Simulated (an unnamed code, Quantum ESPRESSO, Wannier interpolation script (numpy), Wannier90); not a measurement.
# Spin Hall response of Ir, part 2 of 2

Wanted: a Wannier model of Ir with spin–orbit coupling and its spin Hall conductivity.

Quantum ESPRESSO and Wannier90; PBE, plane waves, spinors with spin–orbit coupling; Wannier interpolation.

So far. Step 2 (SCF on spinors): The run, held to time reversal, converged; its Fermi energy lies at 26.16 eV on this program's zero.

The database entry behind the starting cell differs from later determinations by our own check (0.1 to 0.3 % short, probably kX units), so it need not match the best structure at ambient conditions.

## (7) Check of the interpolation

Level of this step: PBE plane-wave DFT on spinors with spin-orbit coupling, PseudoDojo norm-conserving fully relativistic potentials; Wannier interpolation (Wannier90).

Before any sum the model is held against the path.

w.win

```
(the same file with)
geninterp = true
```

The run is started by

```sh
> OMP_NUM_THREADS=1 postw90.x w > geninterp.out
```

The log of the run:

```text
[excerpt: banners, tables of k-points and intermediate centres left out]
                                    SYSTEM
                                    ------
                              Lattice Vectors (Ang)
                    a_1     0.000000   1.915600   1.915600
                    a_2     1.915600   0.000000   1.915600
                    a_3     1.915600   1.915600   0.000000
                   Unit Cell Volume:      14.05868  (Ang^3)
                        Reciprocal-Space Vectors (Ang^-1)
                    b_1    -1.640005   1.640005   1.640005
                    b_2     1.640005  -1.640005   1.640005
                    b_3     1.640005   1.640005  -1.640005
 *----------------------------------------------------------------------------*
 |   Site       Fractional Coordinate          Cartesian Coordinate (Ang)     |
 +----------------------------------------------------------------------------+
 | ir   1   0.00000   0.00000   0.00000   |    0.00000   0.00000   0.00000    |
 *----------------------------------------------------------------------------*
 *-------------------------------- POSTW90 -----------------------------------*
 |  Number of Wannier Functions               :                18             |
 |  Number of electrons per state             :                 1             |
 |  Scissor shift applied to conduction bands :             0.000             |
 |  Number of valence bands                   :       not defined             |
 |  Fermi energy (eV)                         :             0.000             |
 |  Output verbosity (1=low, 5=high)          :                 1             |
 |  Timing Level (1=low, 5=high)              :                 1             |
 |  Optimisation (0=memory, 3=speed)          :                 3             |
[... cut ...]
 |  Global interpolation k-points defined     :                 F             |
 *----------------------------------------------------------------------------*
 *----------------------------------------------------------------------------*
 *------------------------Generic Band Interpolation--------------------------*
 |  Compute Properties at given k-points      :                 T             |
 |  Calculate band gradients                  :                 F             |
 |  Write data into a single file             :                 T             |
 *----------------------------------------------------------------------------*
 *---------------------------------- K-MESH ----------------------------------*
 +----------------------------------------------------------------------------+
 |                    Distance to Nearest-Neighbour Shells                    |
 |                    ------------------------------------                    |
 |          Shell             Distance (Ang^-1)          Multiplicity         |
 |          -----             -----------------          ------------         |
 +----------------------------------------------------------------------------+
 | The b-vectors are chosen automatically                                     |
 | The following shells are used:                       1                     |
 +----------------------------------------------------------------------------+
 |                        Shell   # Nearest-Neighbours                        |
 |                        -----   --------------------                        |
 |                          1               8                                 |
 +----------------------------------------------------------------------------+
 | Completeness relation is fully satisfied [Eq. (B1), PRB 56, 12847 (1997)]  |
 +----------------------------------------------------------------------------+
 |                  b_k Vectors (Ang^-1) and Weights (Ang^2)                  |
 |                  ----------------------------------------                  |
 |            No.         b_k(x)      b_k(y)      b_k(z)        w_b           |
 |            ---        --------------------------------     --------        |
 +----------------------------------------------------------------------------+
 |                           b_k Directions (Ang^-1)                          |
 |                           -----------------------                          |
 |            No.           x           y           z                         |
 |            ---        --------------------------------                     |
 +----------------------------------------------------------------------------+
 Reading restart information from file w.chk :
 written on   at 19:31:56 ... done
 *---------------------------------------------------------------------------*
 |                      Generic Band Interpolation routines                  |
 *---------------------------------------------------------------------------*
 |                                All done.                                  |
 *---------------------------------------------------------------------------*
 All done: postw90 exiting
```

The job ended (1 MPI rank of Arm Neoverse N1, shared host).

Wannier model against the run's bands. The electronic bands at the labelled points (eV, zero at the Fermi level; # counts the bands kept):

| point | #3 | #4 | #5 | #6 | #7 | #8 | #9 | #10 |
| --- | --- | --- | --- | --- | --- | --- | --- | --- |
| Γ | -4.29 | -4.29 | -3.46 | -3.46 | -1.07 | -1.07 | -1.07 | -1.07 |
| halfway | -3.41 | -3.41 | -1.88 | -1.88 | -1.69 | -1.69 | -0.11 | -0.11 |
| X | 0.73 | 0.73 | 1.17 | 1.17 | 1.39 | 1.39 | 2.07 | 2.07 |
| halfway | -1.13 | -1.13 | 0.26 | 0.26 | 1.40 | 1.40 | 4.59 | 4.59 |
| U | -3.05 | -3.05 | -0.91 | -0.91 | 0.71 | 0.71 | 6.29 | 6.29 |
| halfway | -4.69 | -4.69 | -1.73 | -1.73 | 0.90 | 0.90 | 6.84 | 6.84 |
| K | -3.05 | -3.05 | -0.91 | -0.91 | 0.71 | 0.71 | 6.29 | 6.29 |
| halfway | -4.06 | -4.06 | -2.49 | -2.49 | -2.16 | -2.16 | 0.95 | 0.95 |
| Γ | -4.29 | -4.29 | -3.46 | -3.46 | -1.07 | -1.07 | -1.07 | -1.07 |
| halfway | -4.04 | -4.04 | -3.01 | -3.01 | -1.21 | -1.21 | -0.66 | -0.66 |
| L | -3.64 | -3.64 | -0.95 | -0.95 | 0.65 | 0.65 | 1.25 | 1.25 |

The same for DFT:

| point | #3 | #4 | #5 | #6 | #7 | #8 | #9 | #10 |
| --- | --- | --- | --- | --- | --- | --- | --- | --- |
| Γ | -4.29 | -4.29 | -3.46 | -3.46 | -1.07 | -1.07 | -1.07 | -1.07 |
| X | 0.73 | 0.73 | 1.17 | 1.17 | 1.39 | 1.39 | 2.07 | 2.07 |
| U | -3.06 | -3.06 | -0.91 | -0.91 | 0.71 | 0.71 | 6.19 | 6.19 |
| K | -3.06 | -3.06 | -0.91 | -0.91 | 0.71 | 0.71 | 6.19 | 6.19 |
| Γ | -4.29 | -4.29 | -3.46 | -3.46 | -1.07 | -1.07 | -1.07 | -1.07 |
| L | -3.64 | -3.64 | -0.95 | -0.95 | 0.65 | 0.65 | 1.25 | 1.25 |

This step gave:

| Quantity | Value |
| --- | --- |
| miss along the path near the Fermi energy, r.m.s. | 0.013 eV |
| miss along the path near the Fermi energy, largest | 0.0951 eV |

## (8) Berry-phase sums

Now the model is summed over the zone. Several meshes show the convergence; the finer ones use the symmetry of the state to skip equivalent points.

A script takes Wannier90's subspace and gauge as they are, with no iterations of its own, and reads the exact spin matrices. Pairs of states closer than 0.02 eV are damped in the spin and orbital sums (the key broadening serves the optics alone). Meshes are rounded to multiples of the Wannier mesh, and the results are averaged over the point group, which imposes its zeros and equalities. The key l_leaves_out drops the listed p shells from the orbital operator. 

berry.in

```
seed = w
model = wannier90
reduce_mesh = true
fermi_energy = 26.16002
temperature = 100
threads = 2
electrons = 9
meshes = 42 42 42  96 96 96  144 144 144
outer_window = 14.75 69.41
frozen_window = 14.75 29.16
l_leaves_out = 2  # p shells of the metals
broadening = 0.05
```

The run is started by

```sh
> python berry.py berry.in
```

The log of the run:

```text
Wannier interpolation of Berry-phase quantities

 bands 38, functions 18, k-points 216 (6 6 6), neighbours 8
 states in the outer window: 32 to 36; frozen: 10 to 12
 subspace: Omega_I = 14.6598 A^2 [...]; least singular value of the projections 8.85e-02; [...]; share on the trial orbitals 0.9891
 total spread 25.1915 A^2
   n      centre (A)                     spread (A^2)
   1    0.0000    0.0000    0.0000     1.9296
   2    0.0000    0.0000    0.0000     1.9296
   3    0.0000    0.0000    0.0000     2.1264
   4    0.0000    0.0000    0.0000     2.1264
   5    0.0000    0.0000    0.0000     2.1265
   6    0.0000    0.0000    0.0000     2.1265
[...]
sums are averaged over 96 operations of the point group (48 with time reversal)
 Fermi level of the model for 9 electrons at 100 K: 26.1847 eV (+25 meV from the typed one)
 model ready after 11 s

 anomalous Hall conductivity at the Fermi level (S/cm)
   mesh            T = 0: yz          zx          xy    |  T: yz          zx          xy       seconds   points summed
   42   42   42          0.0         0.0         0.0  |         0.0         0.0         0.0      34.6     74088
   96   96   96          0.0         0.0         0.0  |         0.0         0.0         0.0      14.8     31320
  144  144  144          0.0         0.0         0.0  |         0.0         0.0         0.0      41.4     89208
 mesh 42 42 42: spin Hall z:xy x:yz y:zx     281.4     281.4     281.4; orbital    3652.3    3652.3    3652.3; Nernst   0.000   0.000   0.000
 mesh 96 96 96: spin Hall z:xy x:yz y:zx     280.1     280.1     280.1; orbital    3653.6    3653.6    3653.6; Nernst   0.000   0.000   0.000
 mesh 144 144 144: spin Hall z:xy x:yz y:zx     287.5     287.5     287.5; orbital    3647.1    3647.1    3647.1; Nernst   0.000   0.000   0.000
 largest part removed by the averaging on the shifted mesh 42 42 42 (noise of model and mesh): ahc 0, shc 20, ohc 14

 at the Fermi level, T = 100 K: states below 9.001, density of states 0.855 /eV a cell
[...]
plasma energies xx yy zz (eV):    9.667    9.667    9.667
[...]
spin Hall conductivity ((hbar/e) S/cm); rows current, columns field
   x         0.0        0.0        0.0
             0.0        0.0      287.5
             0.0     -287.5        0.0
   y         0.0        0.0     -287.5
             0.0        0.0        0.0
           287.5        0.0        0.0
   z         0.0      287.5        0.0
          -287.5        0.0        0.0
             0.0        0.0        0.0
 orbital (atom-centred) Hall conductivity ((hbar/e) S/cm); rows current, columns field
   x         0.0        0.0        0.0
             0.0        0.0     3647.1
             0.0    -3647.1        0.0
   y         0.0        0.0    -3647.1
             0.0        0.0        0.0
          3647.1        0.0        0.0
   z         0.0     3647.1        0.0
         -3647.1        0.0        0.0
             0.0        0.0        0.0
[...]
done after 102 s
```

Run time: 1.7 min. Hardware: 2 threads; peak memory 0.26 GiB; 3.3 min of CPU time.

Counting electrons on the dense mesh moves the Fermi energy by +25 meV from the typed one; the mesh and smearing of the self-consistent run and the miss of the model all enter. All sums of the script use the moved value.

The model follows the run's bands within 1.5 eV of the Fermi energy to 13 meV r.m.s. and 95 meV at worst, inside the 50 and 400 meV that were set as limits.

On the meshes from coarse to fine the spin Hall component z:xy at 100 K reads 281, 280 and 288 (hbar/e) S/cm. The last step changes it by about 3 %, so at the Fermi energy the sum has settled for this model.

T = 100 K, mesh [144, 144, 144]. Table of spin Hall conductivity, z:xy = x:yz = y:zx by shift of the Fermi energy, zero at the neutral filling:

| shift of the Fermi energy (eV) | spin Hall conductivity, z:xy = x:yz = y:zx ((hbar/e) S/cm) |
| --- | --- |
| -1.50 | -512 |
| -1.35 | -619 |
| -1.20 | -712 |
| -1.05 | -513 |
| -0.95 | -423 |
| -0.80 | -328 |
| -0.65 | -241 |
| -0.50 | -148 |
| -0.35 | -43.2 |
| -0.20 | 78.9 |
| -0.05 | 227 |
| 0.00 | 288 |
| 0.05 | 343 |
| 0.20 | 549 |
| 0.35 | 760 |
| 0.50 | 974 |
| 0.65 | 1249 |
| 0.80 | 1741 |
| 0.95 | 1988 |
| 1.05 | 1977 |
| 1.20 | 1859 |
| 1.35 | 1666 |
| 1.50 | 1480 |

## (9) Spin Hall conductivity by postw90

postw90 gives one component by its own formula, as a check of size and sign.

w.win

```
(the same file with)
berry = true
berry_task = shc
shc_method = qiao
berry_kmesh = 24 24 24
shc_alpha = 1
shc_beta = 2
shc_gamma = 3
kubo_adpt_smr = false
kubo_smr_fixed_en_width = 0.02
fermi_energy_min = 25.1600
fermi_energy_max = 27.1600
fermi_energy_step = 0.1
```

The run is started by

```sh
> OMP_NUM_THREADS=1 mpirun -n 2 postw90.x w > shc.out
```

The log of the run:

```text
[excerpt: banners, tables of k-points and intermediate centres left out]
                                    SYSTEM
                                    ------
                              Lattice Vectors (Ang)
                    a_1     0.000000   1.915600   1.915600
                    a_2     1.915600   0.000000   1.915600
                    a_3     1.915600   1.915600   0.000000
                   Unit Cell Volume:      14.05868  (Ang^3)
                        Reciprocal-Space Vectors (Ang^-1)
                    b_1    -1.640005   1.640005   1.640005
                    b_2     1.640005  -1.640005   1.640005
                    b_3     1.640005   1.640005  -1.640005
 *----------------------------------------------------------------------------*
 |   Site       Fractional Coordinate          Cartesian Coordinate (Ang)     |
 +----------------------------------------------------------------------------+
 | ir   1   0.00000   0.00000   0.00000   |    0.00000   0.00000   0.00000    |
 *----------------------------------------------------------------------------*
 *-------------------------------- POSTW90 -----------------------------------*
 |  Number of Wannier Functions               :                18             |
 |  Number of electrons per state             :                 1             |
 |  Scissor shift applied to conduction bands :             0.000             |
 |  Number of valence bands                   :       not defined             |
 |  Fermi energy     :      21 steps from   25.160 to   27.160 eV             |
 |  Output verbosity (1=low, 5=high)          :                 1             |
 |  Timing Level (1=low, 5=high)              :                 1             |
 |  Optimisation (0=memory, 3=speed)          :                 3             |
[... cut ...]
 +----------------------------------------------------------------------------+
 | Completeness relation is fully satisfied [Eq. (B1), PRB 56, 12847 (1997)]  |
 +----------------------------------------------------------------------------+
 |                  b_k Vectors (Ang^-1) and Weights (Ang^2)                  |
 |                  ----------------------------------------                  |
 |            No.         b_k(x)      b_k(y)      b_k(z)        w_b           |
 |            ---        --------------------------------     --------        |
 +----------------------------------------------------------------------------+
 |                           b_k Directions (Ang^-1)                          |
 |                           -----------------------                          |
 |            No.           x           y           z                         |
 |            ---        --------------------------------                     |
 +----------------------------------------------------------------------------+
 Reading restart information from file w.chk :
 written on   at 19:31:56 ... done
 Reading overlaps from w.mmn in get_AA_R
 Reading spin matrices from w.spn in get_SS_R : Created
 Reading spin matrices from w.spn in get_SHC_R : Created
 Reading overlaps from w.mmn in get_SHC_R
 Properties calculated in module  b e r r y
   * Spin Hall Conductivity
     Qiao's SHC (Phys.Rev.B 98.214402)
     Fermi energy scan
 Calculation started
 Interpolation grid: 24 24 24
 Using fixed smearing
       fixed smearing width    0.020 eV
 Output data files related to Spin Hall conductivity:
   * w-shc-fermiscan.dat
 All done: postw90 exiting
```

Hardware: 2 MPI ranks.

T = 0 K, mesh [24, 24, 24]. The spin Hall conductivity, z:xy by shift of the Fermi energy, zero at the Fermi energy typed for the model:

| shift of the Fermi energy (eV) | spin Hall conductivity, z:xy ((hbar/e) S/cm) |
| --- | --- |
| -1.000 | -390 |
| -0.900 | -306 |
| -0.800 | -334 |
| -0.700 | -327 |
| -0.600 | -408 |
| -0.500 | -341 |
| -0.400 | 4.7 |
| -0.300 | 50.4 |
| -0.200 | 85.9 |
| -0.100 | 128 |
| 0.000 | 212 |
| 0.100 | 394 |
| 0.200 | 594 |
| 0.300 | 764 |
| 0.400 | 729 |
| 0.500 | 902 |
| 0.600 | 1044 |
| 0.700 | 1233 |
| 0.800 | 1879 |
| 0.900 | 1811 |
| 1.000 | 1844 |

The scan is centred on the Fermi energy typed for the model. At zero temperature and on this coarse mesh it is a rough check: at zero shift it gives 212, and the dense sum at 100 K gave 288 for this component, at a Fermi energy moved by +25 meV.

## (10) By hand

The volume an atom is 14.06 Å³, and its cube root, d = 2.41 Å, serves as a length scale. One conductance quantum over that length gives (e²/h)/d = 3.874×10⁻⁵ S / 2.41×10⁻⁸ cm = 1607 S/cm. The computed 288 (ħ/e) × S/cm is 0.18 of that. For a sample with a resistivity of 50 μΩ cm (σ = 2×10⁴ S/cm, a value assumed for the example) the spin Hall angle, θ = (2e/ħ) σ_s/σ, would be 2 × 288/20000 = 2.9 %; authors who leave out the factor 2 quote half of that.

## (11) What came out

```
spin Hall conductivity z:xy (spin:current,field) at 100 K : 288 (hbar/e) S/cm
Wannier functions                                         : 18, miss along the path 13 meV r.m.s. near the Fermi energy
```

The spin Hall conductivity z:xy is 288 (hbar/e) S/cm. Within ±1.0 eV this spin Hall component is largest in size, about 1988, with the Fermi energy shifted by 0.95 eV, and it changes sign in that range; away from zero shift the mesh wasn't checked. Along the transition series the intrinsic spin Hall conductivity tends to be negative up to about seven s and d electrons an atom and positive beyond, following the sign of L·S. This crystal has 9, and its sign follows the trend. Only the intrinsic part is computed; wherever there are carriers, scattering adds side-jump and skew parts of either sign.

[Logs and program files are shortened in this print: banners, set-up blocks, solver, clock and traceback lines can be left out without a mark of their own.]

[Logs are printed without paths, hosts, clocks, repeated set-up lines and the standing remarks that a program may print on its own settings, such as how far it seeks lower states.]

[Hosts, paths, dates, database ids (printed as entryN), source tags and the programs' standing remarks are cut or masked in the printed files.]

[Where a cell is said to come from a database of computed structures, the database is the Materials Project.]

[Lattice constants of own cells that a recipe calls measured were typed without a cited source.]

[This study's Quantum ESPRESSO runs used version 7.5.]
